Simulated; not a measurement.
# Charge state −3 of V_Sr-S_Cl in SrCl2 (Fm-3m), part 2 of 2

Aim: the structure, spin and electronic states of V_Sr-S_Cl in SrCl2 (Fm-3m) with charge −3. The model is a cell of 54 host atoms with 1 site emptied and S put on another atom's site.

Plane-wave PAW DFT, PBEsol; relaxation and single points of a defect supercell at fixed charge in a uniform background.

So far: The starting structure; Relaxing the atoms, PBEsol.

### 3. Single point

Level of this step: plane-wave PAW DFT, PBEsol; single point of a charged defect supercell on the structure relaxed with PBEsol.

Defect states can disperse in a cell of this size, so the energy is taken again at a 2×2×2 shifted mesh, on the relaxed structure. This run also reports how far each state near the gap is spread.

The sampling is now a 2×2×2 shifted mesh.

File qm3.point/input.yaml:

```yaml
crystal:
  checkpoint: "../qm3.relax.run"
  host: checkpoint
total_charge: -3
basis:
  ecutwfc: 420
  xc_grid: 2
hamiltonian:
  xc: pbesol
kpoints:
  mp_grid: { grid: [2, 2, 2], shift: [0.5, 0.5, 0.5] }
scf:
  occupations: { method: fermi_dirac, width: 0.01 }
  max_iter: 80
output:
  forces: true
  eigenvalues: true
  charged_corrections:
    epsilon: 3.02
    static_epsilon: 7.8
    defect_position: [0.4375, 0.291667, 0.625]
  eigenstates: { localisation: true }
  populations: true
checkpoint:
  read: "../qm3.relax.run"
  write: "../qm3.point.run"
  compress: false
  write_wavefunctions: false
  write_every: 100000
```

The run is started by

```bash
dft run input.yaml --threads 4 --pin off --max-ram 14131MiB --backend cpu --events-out ev --progress --plain --runs-dir out
```

Numbers of over 12 decimals in the logs are rounded to 6 here.

What it wrote:

```text
[...]
crystal.checkpoint: the structure is that of <dir>, a `relax` run, at its step 7: its result, under pbesol at a charge of -3 e; 53 atoms read, 0 with a starting moment; crystal.structure_sha256 for this input is
[...]
Crystal: 53 atoms, lattice volume = 1483.219 Å³
Basis set: ecut = 420 eV, 29085 PW (Γ), exchange–correlation on 144×200×200 points (8 copies of the dense FFT grid, shifted against one another)
Bands: 265, of which v1, the nominal top of the filled ones, is band 212 counted from 1 (211 counted from 0)
Symmetry: 1 space group operations
[...]
k-points: 4 of 8 (time reversal used)
[...]
iter 1 solved again at ethr=2.20e-7 eV; its pass at ethr=3.10e-3 eV (dr2=9.33e-4 eV) is discarded
[...]
SCF iter   4: F=-97492.242160 eV  HF=-97492.242160 eV  |F-HF|=1.04e-7  |Δ(HF+E_count)|=   4.99e-7  Δρ=1.30e-6  dr2=4.87e-8  ethr=2.36e-11  ⟨swp⟩=9.2  Hψ=5495  notcnv=0
SCF 1 converged in 4 iterations: F = -97492.242160 eV  dr2 = 4.87e-8
[...]
SCF converged after 4 iterations
Free energy (F): -97492.242160 eV
[...]
Internal energy: -97492.242160 eV  (E = F + TS)
E sigma→0 (E₀):  -97492.242160 eV
Fermi energy:    6.832695 eV
[...]
--- Forces (eV/Å), atoms counted from 1 ---
  atom   1  Sr     0.00046371     0.00245824    -0.00054359
  atom   2  Cl     0.00299667     0.00244382     0.00116550
  [... 2 atoms left out ...]
  atom   5  S     -0.00310481     0.00467250     0.00374576
  [... 2 atoms left out ...]
  atom   8  Cl    -0.00006273    -0.00009247     0.00175739
  [... 5 atoms left out ...]
  atom  14  Cl     0.00034801     0.00171117     0.00052634
  [... 1 atom left out ...]
  atom  16  Sr    -0.00185455    -0.00258938    -0.00238531
  [... 1 atom left out ...]
  atom  18  Cl    -0.00174210    -0.00293480    -0.00318675
  [... 13 atoms left out ...]
  atom  32  Cl     0.00197227     0.00163932     0.00087641
  [... 1 atom left out ...]
  atom  34  Sr    -0.00174151    -0.00227681    -0.00184759
  [... 1 atom left out ...]
  atom  36  Cl    -0.00044657     0.00110139    -0.00002619
  [... 3 atoms left out ...]
  atom  40  Sr    -0.00154457    -0.00165440    -0.00011653
  [... 1 atom left out ...]
  atom  42  Cl    -0.00056434    -0.00078965     0.00063152
  [... 11 atoms left out ...]
  max |Σ_I F_I| component: 4.58e-5 eV/Å
--- Charged-cell corrections in eV (Makov–Payne, q = -3.000 e, ε = 3.020 of the electrons, 7.800 with the ions) ---
[...]
E_corr1          = +5.276144  (monopole, q²α_M/2εL)
  F Makov-Payne    = n/a  (the rows are of the electrons' constant alone; dft place-levels tells what screens the charge)
[...]
--- Band table (eV) ---
[...]
[... further k-points left out ...]
--- Löwdin populations: 53 sites ---
  site symbol       q [e]
     0     Sr      8.3709
     1     Cl      7.7283
  [... 2 atoms left out ...]
     4      S      7.3439
  [... 2 atoms left out ...]
     7     Cl      7.7272
  [... 5 atoms left out ...]
    13     Cl      7.7271
  [... 1 atom left out ...]
    15     Sr      8.3755
  [... 1 atom left out ...]
    17     Cl      7.7256
  [... 13 atoms left out ...]
    31     Cl      7.7284
  [... 1 atom left out ...]
    33     Sr      8.3783
  [... 1 atom left out ...]
    35     Cl      7.7219
  [... 3 atoms left out ...]
    39     Sr      8.3783
  [... 1 atom left out ...]
    41     Cl      7.7219
  [... 11 atoms left out ...]
  spilling = 0.009513 (of n_electrons = 424.000000)
```

It took 52 s on 4 threads of Intel Xeon Platinum 8488C (Sapphire Rapids), shared host; peak memory 6.5 GiB; 3.4 min of CPU time.

Reading the cycles: dr2 is the Hartree energy of the density residual (eV), the measure of convergence; HF is the Harris–Foulkes estimate of the energy, which meets the free energy F at convergence.

Under PBEsol at a 2×2×2 shifted mesh the largest force component on this structure is 0.00 eV/Å.

States next to the filling edge at the first k-point, on the run's own zero (eigenstates.tsv). The participation number counts the atoms that a state is spread over, of 53; bands count from 0.

```
spin  band  energy (eV)  occupation  participation  largest share on  share
both   206        2.965        2.00           10.5              Cl36   0.18
both   207        2.992        2.00            9.2              Cl18   0.21
both   208        3.094        2.00            9.8              Cl32   0.20
both   209        4.801        2.00            1.7                S5   0.75
both   210        4.810        2.00            1.7                S5   0.75
both   211        5.237        2.00            1.5                S5   0.80
both   212        8.487        0.00           50.9              Cl20   0.02
both   213        8.603        0.00           36.5               Sr4   0.07
both   214        8.632        0.00           32.5              Sr19   0.07
both   215        8.642        0.00           37.6              Sr31   0.08
both   216        8.755        0.00           36.9              Sr45   0.07
```

Under PBEsol at the first k-point of a 2×2×2 shifted mesh, the highest filled state is spread over 2 of 53 atoms, and the lowest empty one, 3.25 eV above it, is spread over 51 of 53 atoms.

Löwdin populations of the atoms near the centre, and their excess over far atoms of the same element, which can also hold differences between inequivalent host sites (the log counts sites from 0):

```
atom  distance from the centre (Å)  electrons  excess
  S5                          1.70      7.344       -
Cl42                          3.07      7.722  -0.002
Cl36                          3.07      7.722  -0.002
Cl18                          3.13      7.726   0.001
Sr40                          3.56      8.378   0.009
Sr34                          3.56      8.378   0.009
Sr16                          3.64      8.375   0.006
Cl32                          3.94      7.728   0.004
```

### 4. Outcome

| Property | Result |
| --- | --- |
| charge | −3 |
| total moment | none, the run has no spin polarisation |
| energy gained in the first finished relaxation of this state as set up | 1.87 eV, from the randomly displaced start |
| largest displacement from the ideal sites | 0.27 Å |
| atoms nearest to the centre | S 1.70, Cl 3.07, Cl 3.07, Cl 3.13, Sr 3.56, Sr 3.56 Å |
| highest filled state at the first k-point | spread over 2 of 53 atoms |
| lowest empty state at the first k-point | 3.25 eV above it, spread over 51 of 53 atoms |

What this shows: At charge −3 the cell relaxes by 1.87 eV from its start (a figure that depends in part on that start) in its first finished relaxation; after the last one (PBEsol) atoms stand up to 0.27 Å from the ideal sites; at the first k-point the highest filled state is spread over 2 of 53 atoms and the lowest empty one lies 3.25 eV above it. The energy fell by 1.866 eV from the randomly displaced start; against the sites as typed, Cl18 ends farthest off, by 0.27 Å, once the mean shift is taken out. What this leaves open: PBEsol makes the gap too small and tends to spread out bound carriers.

[Logs are printed without paths, hosts, clocks, repeated set-up lines and the standing remarks that a program may print on its own settings, such as how far it seeks lower states.]

[Hosts, paths, dates, database ids (printed as entryN), source tags and the programs' standing remarks are cut or masked in the printed files.]

[A defect's name tells the site on which it was built; relaxed atoms can leave that site.]

[For some hosts the program warned that the k-mesh of the response run may be too coarse for force constants and the static dielectric constant; such warnings are not shown here.]
